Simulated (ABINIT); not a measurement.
# Excitons of PbI2 (P-3m1) on ever denser meshes, part 2 of 3

Wanted: excitons and ε₂ of PbI2 (P-3m1), with cost.

ABINIT 10.8.3; PBE and many-body steps on it, plane waves. Known limits of the many-body steps: not at the basis limit; no spin-orbit coupling; coarse k mesh; bindings not settled in the k mesh.

So far. Step 5 (Excitons): The lowest state lies at 2.677 eV, 0.428 eV under the direct gap. Step 6 (Model screening): The lowest state lies at 2.689 eV, 0.416 eV under the direct gap.

### Step 7. Empty states on the mesh, 3×3×4 mesh, 48 bands

This step: DFT, PBE, plane waves, norm-conserving pseudopotentials.

run.abi

```
acell 3*1.0 Angstrom
rprim 
  4.554999999978 0.000000000005 0.000000000000
  -2.277499999993 3.944745714217 0.000000000000
  0.000000000000 0.000000000000 6.977000000000
ntypat 2
znucl 82 53
natom 3
typat 1 2 2
xred 
  0.000000000000 0.000000000000 0.000000000000
  0.333333333333 0.666666666667 0.265000000000
  0.666666666667 0.333333333333 0.735000000000
pp_dirpath "pseudos"
pseudos "Pb.upf, I.upf"
ecut 34
ngkpt 3 3 4
nshiftk 1
shiftk 0 0 0
kptopt 1
chksymbreak 0
iscf -2
irdden 1
istwfk *1
nband 48
nbdbuf 4
tolwfr 1e-09
nstep 60
prtvol 0
indata_prefix "in"
outdata_prefix "out"
tmpdata_prefix "tmp"
```

Command:

```bash
$ OMP_NUM_THREADS=1 mpirun -n 4 abinit run.abi > log
```

Numbers of over 12 decimals in the logs are rounded to 6 here.

Output:

```text
.Version 10.8.3 of ABINIT. v10.8.2 released Aug 2026.

 Symmetries : space group P-3 m 1 (#164); Bravais hP (primitive hexag.)
[... echo of the input left out ...]
== DATASET  1 ==================================================================
-   mpi_nproc: 4, omp_nthreads: 1 (-1 if OMP is not activated)

--- !DatasetInfo
iteration_state: {dtset: 1, }
dimensions: {natom: 3, nkpt: 10, mband: 48, nsppol: 1, nspinor: 1, nspden: 1, mpw: 8051, }
cutoff_energies: {ecut:  34.0, pawecutdg:  -1.0, }
[...]
0.10829    0.11160    0.11160    0.11956    0.23685    0.26997    0.26997    0.38184
   0.42296    0.43621    0.43916    0.43916    0.46918    0.46918    0.48188    0.48188
 prteigrs : prtvol=0 or 1, do not print more k-points.

== END DATASET(S) ==============================================================
================================================================================

 -outvars: echo values of variables after computation  --------
            nband          48
             nkpt          10
          spgroup         164
 [... the other variables as echoed above ...]

 Calculation completed.
```

The job ended after 28 s (4 MPI ranks of Arm Neoverse V1, shared host; peak memory 0.36 GiB; 1.9 min of CPU time).

Numbers from this step:

```
gap                                                           : 2.234 eV
k of the valence top                                          : 0, 0, 0.5
k of the conduction bottom                                    : 0, 0, 0.5
least direct gap                                              : 2.234 eV
k points computed                                             : 10
lowest point of the top converged band, above the valence top : 7.984 eV
```

On this mesh the gap is 2.234 eV.

### Step 8. k mesh (3×3×4)

This step: Bethe-Salpeter equation on PBE with a scissors shift, plane waves, norm-conserving pseudopotentials.

run.abi: that of step 7 with these lines changed.

```diff
@@ -21,10 +21,21 @@
 chksymbreak 0
-iscf -2
+istwfk *1
+occopt 1
+irdwfk 1
+optdriver 99
+bs_calctype 1
+mbpt_sciss 0.871 eV
+bs_loband 35
+nband 37
+bs_exchange_term 1
+bs_coulomb_term 21
+bs_coupling 0
+bs_algorithm 1
+bs_freq_mesh 0 6 0.05 eV
+zcut 0.1 eV
+ecuteps 3
+ecutwfn 17
+inclvkb 2
+mdf_epsinf 6.09
 irdden 1
-istwfk *1
-nband 48
-nbdbuf 4
-tolwfr 1e-09
-nstep 60
-prtvol 0
 indata_prefix "in"
```

Output:

```text
.Version 10.8.3 of ABINIT. v10.8.2 released Aug 2026.

 Symmetries : space group P-3 m 1 (#164); Bravais hP (primitive hexag.)
[... echo of the input left out ...]
== DATASET  1 ==================================================================
-   mpi_nproc: 4, omp_nthreads: 1 (-1 if OMP is not activated)

--- !DatasetInfo
iteration_state: {dtset: 1, }
dimensions: {natom: 3, nkpt: 10, mband: 37, nsppol: 1, nspinor: 1, nspden: 1, mpw: 2844, }
cutoff_energies: {ecut:  17.0, pawecutdg:  -1.0, }
electrons: {nelect:   7.20000000E+01, charge:   0.00000000E+00, occopt:   1.00000000E+00, tsmear:   1.00000000E-02, }

 Exciton: Calculation of dielectric properties by solving the Bethe-Salpeter equation
 in frequency domain and reciprocal space on a transitions basis set.
 Based on a program developed by L. Reining, V. Olevano, F. Sottile,
 S. Albrecht, and G. Onida. Incorporated in ABINIT by M. Giantomassi.

.Using double precision arithmetic ; gwpc =  8

[... cell and pseudopotentials left out ...]
--------------------------------------------------------------------------------

 ==== K-mesh for the wavefunctions ====
 Number of points in the irreducible wedge :    10
[... list of points left out ...]
 Together with 12 symmetry operations and time-reversal symmetry
 yields    36 points in the full Brillouin Zone.

 ==== Q-mesh for the screening function ====
 Number of points in the irreducible wedge :    10
[... list of points left out ...]
 Together with 12 symmetry operations and time-reversal symmetry
 yields    36 points in the full Brillouin Zone.

 vcoul_init : cutoff-mode = AUXILIARY_FUNCTION
 q-points for optical limit:   1
     1)      0.000010    0.000020    0.000030
 setmesh: FFT mesh size selected  =    20x   20x   36
[...]
q = (  0.000000  0.000000  2.098397) [r.l.u.]
 Number of electrons calculated from density =   71.0638; Expected =   72.0000
 average of density, n =  0.083999
 r_s =    1.4165
 omega_plasma =   27.9572 [eV]

. Writing resonant excitonic Hamiltonian on file out_BSR; file size=   0.00 [Gb].
 Direct diagonalization of the resonant excitonic Hamiltonian, Matrix size= 72
. Using LAPACK sequential version.
 Excitonic eigenvalues in eV up to n=   32
   2.85425   3.26987   3.32198   3.51797   3.75005   3.75156   3.77536   3.77582
   3.78116   3.84502   3.86952   3.87752   3.88175   3.94936   3.94941   3.95617
   3.95622   3.96133   3.96970   4.05537   4.11236   4.11964   4.22237   4.22430
   4.23677   4.27840   4.27854   4.27959   4.30026   4.30046   4.31539   4.31573

 First excitonic eigenvalue=    2.85 [eV]
 Last  excitonic eigenvalue=    6.58 [eV]

 GW  direct gap       3.10  0.00 [eV]
 EXC direct gap       2.85  0.00 [eV]
 EXC binding energy   0.25  0.00 [eV]

 Excitonic eigenvalues up to the GW energy gap [eV]
  1 (  2.85  0.00)

 Macroscopic dielectric function:
 omega [eV] <KS_RPA_nlf>  <GW_RPA_nlf>  <BSE>
   0.0000   2.6722   0.0000   2.3478   0.0000   2.4536   0.0000
   0.0500   2.6726   0.0013   2.3480   0.0007   2.4538   0.0009
   0.1000   2.6736   0.0027   2.3485   0.0014   2.4545   0.0017
[...]
0.4000   2.6936   0.0109   2.3587   0.0055   2.4674   0.0070
   0.4500   2.6994   0.0123   2.3616   0.0062   2.4711   0.0079

 Writing KS-RPA macroscopic dielectric function without local fields to file: out_RPA_NLF_MDF
 Writing GW-RPA macroscopic dielectric function without local fields to file: out_GW_NLF_MDF
 Writing EXC Macroscopic dielectric function to file: out_EXC_MDF

== END DATASET(S) ==============================================================
================================================================================

 -outvars: echo values of variables after computation  --------
           etotal      0.0000000000E+00
            nband          37
             nkpt          10
          spgroup         164
 [... the other variables as echoed above ...]

 Calculation completed.
```

Wall time 6.5 s (4 MPI ranks); peak memory 0.61 GiB.

Numbers from this step:

| Quantity | Value |
| --- | --- |
| direct gap of the transition levels | 3.105 eV |
| transitions in the window | 72 |
| first strong exciton (over a fiftieth of the strongest listed) | 2.854 eV |
| lowest state | 2.854 eV |
| binding of the lowest state below the direct gap | 0.2508 eV |
| Coulomb term of one mesh cell | 0.4064 eV |

The binding is 0.62 times the screened Coulomb term of one mesh cell (0.41 eV), so it is not shown settled.

The lowest state lies at 2.854 eV, 0.251 eV under the direct gap.

Mean over the three Cartesian directions of q; broadening 0.1 eV; transition window only. Limits: finite bands, cutoff and mesh; no spin-orbit coupling; coarse k mesh; exciton not shown settled in the k mesh. ε₂ against photon energy; read off at these points:

| photon energy (eV) | BSE | no electron-hole interaction | Kohn-Sham, no shift |
| --- | --- | --- | --- |
| 0.00 | 0 | 0 | 0 |
| 0.15 | 0.00267 | 0.0021 | 0.0041 |
| 0.30 | 0.0054 | 0.00423 | 0.00837 |
| 0.50 | 0.00913 | 0.00717 | 0.0143 |
| 0.65 | 0.0122 | 0.00947 | 0.0192 |
| 0.80 | 0.0154 | 0.0120 | 0.0247 |
| 0.95 | 0.0190 | 0.0146 | 0.0308 |
| 1.15 | 0.0243 | 0.0186 | 0.0407 |
| 1.30 | 0.0290 | 0.0219 | 0.05 |
| 1.45 | 0.0344 | 0.0258 | 0.0617 |
| 1.60 | 0.0407 | 0.0301 | 0.0773 |
| 1.75 | 0.0485 | 0.0352 | 0.0997 |
| 1.95 | 0.0617 | 0.0435 | 0.158 |
| 2.10 | 0.0751 | 0.0514 | 0.295 |
| 2.25 | 0.0934 | 0.0614 | 0.607 |
| 2.40 | 0.121 | 0.0745 | 0.396 |
| 2.55 | 0.169 | 0.0927 | 0.565 |
| 2.75 | 0.392 | 0.135 | 0.814 |
| 2.90 | 0.613 | 0.212 | 1.70 |
| 3.05 | 0.451 | 0.497 | 3.29 |
| 3.20 | 0.647 | 0.459 | 7.12 |
| 3.40 | 2.06 | 0.519 | 4.28 |
| 3.50 | 4.31 | 0.747 | 5.26 |
| 3.55 | 4.25 | 0.758 | 6.75 |
| 3.70 | 3.09 | 1.10 | 8.46 |
| 3.85 | 4.54 | 2.74 | 3.08 |
| 4.00 | 5.77 | 5.10 | 3.08 |
| 4.20 | 11.0 | 4.40 | 7.71 |
| 4.35 | 6.55 | 4.93 | 5.96 |
| 4.50 | 2.62 | 10.6 | 1.95 |
| 4.65 | 2.56 | 4.49 | 0.878 |
| 4.80 | 6.15 | 2.73 | 0.655 |
| 4.85 | 6.43 | 2.90 | 0.698 |
| 5.00 | 3.22 | 5.73 | 1.26 |
| 5.15 | 1.19 | 6.73 | 0.499 |
| 5.30 | 0.631 | 3.43 | 0.250 |
| 5.45 | 0.542 | 1.20 | 0.169 |
| 5.65 | 1.33 | 0.658 | 0.123 |
| 5.80 | 0.598 | 0.980 | 0.124 |
| 5.95 | 0.260 | 0.832 | 0.162 |

The window of bands is narrower than in the first exciton run, so this row is not like for like with it.

### Step 9. Empty states on the mesh, 6×6×4 mesh, 48 bands

This step: DFT, PBE, plane waves, norm-conserving pseudopotentials.

run.abi: that of step 8 with these lines changed.

```diff
@@ -16,3 +16,3 @@
 ecut 34
-ngkpt 3 3 4
+ngkpt 6 6 4
 nshiftk 1
@@ -21,21 +21,10 @@
 chksymbreak 0
+iscf -2
+irdden 1
 istwfk *1
-occopt 1
-irdwfk 1
-optdriver 99
-bs_calctype 1
-mbpt_sciss 0.871 eV
-bs_loband 35
-nband 37
-bs_exchange_term 1
-bs_coulomb_term 21
-bs_coupling 0
-bs_algorithm 1
-bs_freq_mesh 0 6 0.05 eV
-zcut 0.1 eV
-ecuteps 3
-ecutwfn 17
-inclvkb 2
-mdf_epsinf 6.09
-irdden 1
+nband 48
+nbdbuf 4
+tolwfr 1e-09
+nstep 60
+prtvol 0
 indata_prefix "in"
```

Output:

```text
.Version 10.8.3 of ABINIT. v10.8.2 released Aug 2026.

 Symmetries : space group P-3 m 1 (#164); Bravais hP (primitive hexag.)
[... echo of the input left out ...]
== DATASET  1 ==================================================================
-   mpi_nproc: 4, omp_nthreads: 1 (-1 if OMP is not activated)

--- !DatasetInfo
iteration_state: {dtset: 1, }
dimensions: {natom: 3, nkpt: 24, mband: 48, nsppol: 1, nspinor: 1, nspden: 1, mpw: 8051, }
cutoff_energies: {ecut:  34.0, pawecutdg:  -1.0, }
[...]
0.10829    0.11160    0.11160    0.11956    0.23685    0.26997    0.26997    0.38184
   0.42296    0.43621    0.43916    0.43916    0.46918    0.46918    0.48188    0.48188
 prteigrs : prtvol=0 or 1, do not print more k-points.

== END DATASET(S) ==============================================================
================================================================================

 -outvars: echo values of variables after computation  --------
            nband          48
             nkpt          24
          spgroup         164
 [... the other variables as echoed above ...]

 Calculation completed.
```

It took 54 s on 4 MPI ranks; peak memory 0.45 GiB.

Numbers from this step:

- gap: 2.234 eV
- k of the valence top: 0, 0, 0.5
- k of the conduction bottom: 0, 0, 0.5
- least direct gap: 2.234 eV
- k points computed: 24
- lowest point of the top converged band, above the valence top: 7.984 eV

On this mesh the gap is 2.234 eV.

### Step 10. k mesh (6×6×4)

This step: Bethe-Salpeter equation on PBE with a scissors shift, plane waves, norm-conserving pseudopotentials.

run.abi: that of step 9 with these lines changed.

```diff
@@ -21,10 +21,21 @@
 chksymbreak 0
-iscf -2
+istwfk *1
+occopt 1
+irdwfk 1
+optdriver 99
+bs_calctype 1
+mbpt_sciss 0.871 eV
+bs_loband 35
+nband 37
+bs_exchange_term 1
+bs_coulomb_term 21
+bs_coupling 0
+bs_algorithm 1
+bs_freq_mesh 0 6 0.05 eV
+zcut 0.1 eV
+ecuteps 3
+ecutwfn 17
+inclvkb 2
+mdf_epsinf 6.09
 irdden 1
-istwfk *1
-nband 48
-nbdbuf 4
-tolwfr 1e-09
-nstep 60
-prtvol 0
 indata_prefix "in"
```

Output:

```text
.Version 10.8.3 of ABINIT. v10.8.2 released Aug 2026.

 Symmetries : space group P-3 m 1 (#164); Bravais hP (primitive hexag.)
[... echo of the input left out ...]
== DATASET  1 ==================================================================
-   mpi_nproc: 4, omp_nthreads: 1 (-1 if OMP is not activated)

--- !DatasetInfo
iteration_state: {dtset: 1, }
dimensions: {natom: 3, nkpt: 24, mband: 37, nsppol: 1, nspinor: 1, nspden: 1, mpw: 2860, }
cutoff_energies: {ecut:  17.0, pawecutdg:  -1.0, }
[...]
Writing KS-RPA macroscopic dielectric function without local fields to file: out_RPA_NLF_MDF
 Writing GW-RPA macroscopic dielectric function without local fields to file: out_GW_NLF_MDF
 Writing EXC Macroscopic dielectric function to file: out_EXC_MDF

== END DATASET(S) ==============================================================
================================================================================

 -outvars: echo values of variables after computation  --------
           etotal      0.0000000000E+00
            nband          37
             nkpt          24
          spgroup         164
 [... the other variables as echoed above ...]

 Calculation completed.
```

Run time: 14 s. Hardware: 4 MPI ranks; peak memory 1.1 GiB.

Numbers from this step:

```
direct gap of the transition levels                            : 3.105 eV
transitions in the window                                      : 288
first strong exciton (over a fiftieth of the strongest listed) : 2.855 eV
lowest state                                                   : 2.855 eV
binding of the lowest state below the direct gap               : 0.2500 eV
Coulomb term of one mesh cell                                  : 0.2560 eV
```

The binding is 0.98 times the screened Coulomb term of one mesh cell (0.26 eV), so it is not shown settled.

The lowest state lies at 2.855 eV, 0.250 eV under the direct gap.

The window of bands is narrower than in the first exciton run, so this row is not like for like with it.

### Step 11. Empty states on the mesh, 9×9×6 mesh, 48 bands

This step: DFT, PBE, plane waves, norm-conserving pseudopotentials.

run.abi: that of step 10 with these lines changed.

```diff
@@ -16,3 +16,3 @@
 ecut 34
-ngkpt 6 6 4
+ngkpt 9 9 6
 nshiftk 1
@@ -21,21 +21,10 @@
 chksymbreak 0
+iscf -2
+irdden 1
 istwfk *1
-occopt 1
-irdwfk 1
-optdriver 99
-bs_calctype 1
-mbpt_sciss 0.871 eV
-bs_loband 35
-nband 37
-bs_exchange_term 1
-bs_coulomb_term 21
-bs_coupling 0
-bs_algorithm 1
-bs_freq_mesh 0 6 0.05 eV
-zcut 0.1 eV
-ecuteps 3
-ecutwfn 17
-inclvkb 2
-mdf_epsinf 6.09
-irdden 1
+nband 48
+nbdbuf 4
+tolwfr 1e-09
+nstep 60
+prtvol 0
 indata_prefix "in"
```

Output:

```text
.Version 10.8.3 of ABINIT. v10.8.2 released Aug 2026.

 Symmetries : space group P-3 m 1 (#164); Bravais hP (primitive hexag.)
[... echo of the input left out ...]
== DATASET  1 ==================================================================
-   mpi_nproc: 4, omp_nthreads: 1 (-1 if OMP is not activated)

--- !DatasetInfo
iteration_state: {dtset: 1, }
dimensions: {natom: 3, nkpt: 62, mband: 48, nsppol: 1, nspinor: 1, nspden: 1, mpw: 8051, }
cutoff_energies: {ecut:  34.0, pawecutdg:  -1.0, }
[...]
0.10829    0.11160    0.11160    0.11956    0.23685    0.26997    0.26997    0.38184
   0.42296    0.43621    0.43916    0.43916    0.46918    0.46918    0.48188    0.48188
 prteigrs : prtvol=0 or 1, do not print more k-points.

== END DATASET(S) ==============================================================
================================================================================

 -outvars: echo values of variables after computation  --------
            nband          48
             nkpt          62
          spgroup         164
 [... the other variables as echoed above ...]

 Calculation completed.
```

Wall time 2.2 min (4 MPI ranks); peak memory 0.67 GiB; 9 min of CPU time.

This step gave:

```yaml
gap: 2.234 eV
k_of_the_valence_top: 0, 0, 0.5
k_of_the_conduction_bottom: 0, 0, 0.5
least_direct_gap: 2.234 eV
k_points_computed: 62
lowest_point_of_the_top_converged_band_above_the_valence_top: 7.984 eV
```

On this mesh the gap is 2.234 eV.

### Step 12. k mesh (9×9×6)

This step: Bethe-Salpeter equation on PBE with a scissors shift, plane waves, norm-conserving pseudopotentials.

run.abi: that of step 11 with these lines changed.

```diff
@@ -21,10 +21,21 @@
 chksymbreak 0
-iscf -2
+istwfk *1
+occopt 1
+irdwfk 1
+optdriver 99
+bs_calctype 1
+mbpt_sciss 0.871 eV
+bs_loband 35
+nband 37
+bs_exchange_term 1
+bs_coulomb_term 21
+bs_coupling 0
+bs_algorithm 1
+bs_freq_mesh 0 6 0.05 eV
+zcut 0.1 eV
+ecuteps 3
+ecutwfn 17
+inclvkb 2
+mdf_epsinf 6.09
 irdden 1
-istwfk *1
-nband 48
-nbdbuf 4
-tolwfr 1e-09
-nstep 60
-prtvol 0
 indata_prefix "in"
```

Output:

```text
.Version 10.8.3 of ABINIT. v10.8.2 released Aug 2026.

 Symmetries : space group P-3 m 1 (#164); Bravais hP (primitive hexag.)
[... echo of the input left out ...]
== DATASET  1 ==================================================================
-   mpi_nproc: 4, omp_nthreads: 1 (-1 if OMP is not activated)

--- !DatasetInfo
iteration_state: {dtset: 1, }
dimensions: {natom: 3, nkpt: 62, mband: 37, nsppol: 1, nspinor: 1, nspden: 1, mpw: 2862, }
cutoff_energies: {ecut:  17.0, pawecutdg:  -1.0, }
[...]
Writing KS-RPA macroscopic dielectric function without local fields to file: out_RPA_NLF_MDF
 Writing GW-RPA macroscopic dielectric function without local fields to file: out_GW_NLF_MDF
 Writing EXC Macroscopic dielectric function to file: out_EXC_MDF

== END DATASET(S) ==============================================================
================================================================================

 -outvars: echo values of variables after computation  --------
           etotal      0.0000000000E+00
            nband          37
             nkpt          62
          spgroup         164
 [... the other variables as echoed above ...]

 Calculation completed.
```

Run time: 59 s. Hardware: 4 MPI ranks; peak memory 2.5 GiB; 4 min of CPU time.

Numbers from this step:

```yaml
direct_gap_of_the_transition_levels: 3.105 eV
transitions_in_the_window: 972
first_strong_exciton_over_a_fiftieth_of_the_strongest_listed: 2.931 eV
lowest_state: 2.931 eV
binding_of_the_lowest_state_below_the_direct_gap: 0.1742 eV
coulomb_term_of_one_mesh_cell: 0.1707 eV
```

The binding is 1.0 times the screened Coulomb term of one mesh cell (0.17 eV), so it is not shown settled.

The lowest state lies at 2.931 eV, 0.174 eV under the direct gap.

Mean over the three Cartesian directions of q; broadening 0.1 eV; transition window only. Limits: finite bands, cutoff and mesh; no spin-orbit coupling; exciton not shown settled in the k mesh. ε₂ against photon energy; read off at these points:

| photon energy (eV) | BSE | no electron-hole interaction | Kohn-Sham, no shift |
| --- | --- | --- | --- |
| 0.00 | 0 | 0 | 0 |
| 0.15 | 0.0027 | 0.00237 | 0.0045 |
| 0.30 | 0.00543 | 0.0047 | 0.0091 |
| 0.50 | 0.0092 | 0.00797 | 0.0155 |
| 0.65 | 0.0122 | 0.0105 | 0.0208 |
| 0.80 | 0.0155 | 0.0133 | 0.0265 |
| 0.95 | 0.0189 | 0.0162 | 0.0330 |
| 1.15 | 0.0241 | 0.0205 | 0.0432 |
| 1.30 | 0.0286 | 0.0241 | 0.0523 |
| 1.45 | 0.0336 | 0.0282 | 0.0634 |
| 1.60 | 0.0395 | 0.0329 | 0.0772 |
| 1.75 | 0.0463 | 0.0382 | 0.095 |
| 1.95 | 0.0577 | 0.0468 | 0.130 |
| 2.10 | 0.0684 | 0.0547 | 0.174 |
| 2.25 | 0.0820 | 0.0642 | 0.254 |
| 2.40 | 0.0998 | 0.0761 | 0.356 |
| 2.55 | 0.124 | 0.0914 | 0.583 |
| 2.75 | 0.178 | 0.120 | 1.21 |
| 2.90 | 0.266 | 0.154 | 1.56 |
| 3.05 | 0.359 | 0.219 | 2.79 |
| 3.20 | 0.575 | 0.298 | 5.04 |
| 3.40 | 1.37 | 0.534 | 5.93 |
| 3.55 | 1.85 | 1.04 | 8.22 |
| 3.70 | 3.36 | 1.41 | 9.05 |
| 3.85 | 5.60 | 2.03 | 8.42 |
| 4.00 | 6.14 | 3.84 | 6.20 |
| 4.20 | 8.17 | 5.74 | 6.65 |
| 4.25 | 8.63 | 5.77 | 6.39 |
| 4.35 | 7.06 | 7.09 | 5.97 |
| 4.50 | 6.35 | 9.37 | 2.57 |
| 4.65 | 5.13 | 8.53 | 1.30 |
| 4.80 | 4.38 | 7.51 | 1.22 |
| 4.95 | 5.20 | 6.23 | 0.657 |
| 5.00 | 5.00 | 6.73 | 0.521 |
| 5.15 | 4.30 | 6.33 | 0.338 |
| 5.30 | 3.19 | 4.11 | 0.343 |
| 5.45 | 1.96 | 1.75 | 0.257 |
| 5.65 | 1.57 | 1.21 | 0.141 |
| 5.80 | 0.632 | 0.738 | 0.111 |
| 5.95 | 0.503 | 0.397 | 0.0951 |

The window of bands is narrower than in the first exciton run, so this row is not like for like with it.

[end of part 2 of 3]

[Paths, hosts, dates, memory and timing lines, banners, echoed tables and standing remarks are left out of the program output.]

[Logs are printed without paths, hosts, clocks, repeated set-up lines and the standing remarks that a program may print on its own settings, such as how far it seeks lower states.]

[Runs of the session that timed out or met a known fault of the program may be left out.]

[Hosts, paths, dates, database ids (printed as entryN), source tags and the programs' standing remarks are cut or masked in the printed files.]

[G0W0 gaps are taken among the corrected bands and points alone; a level outside them can change the order at an edge.]

[Where the unnamed code stands beside ABINIT at settings called matched, ABINIT's density can come from a denser mesh and the files from another edition; pairs whose starting gaps differed by over 0.03 eV were left out, so agreement reads better than it is.]
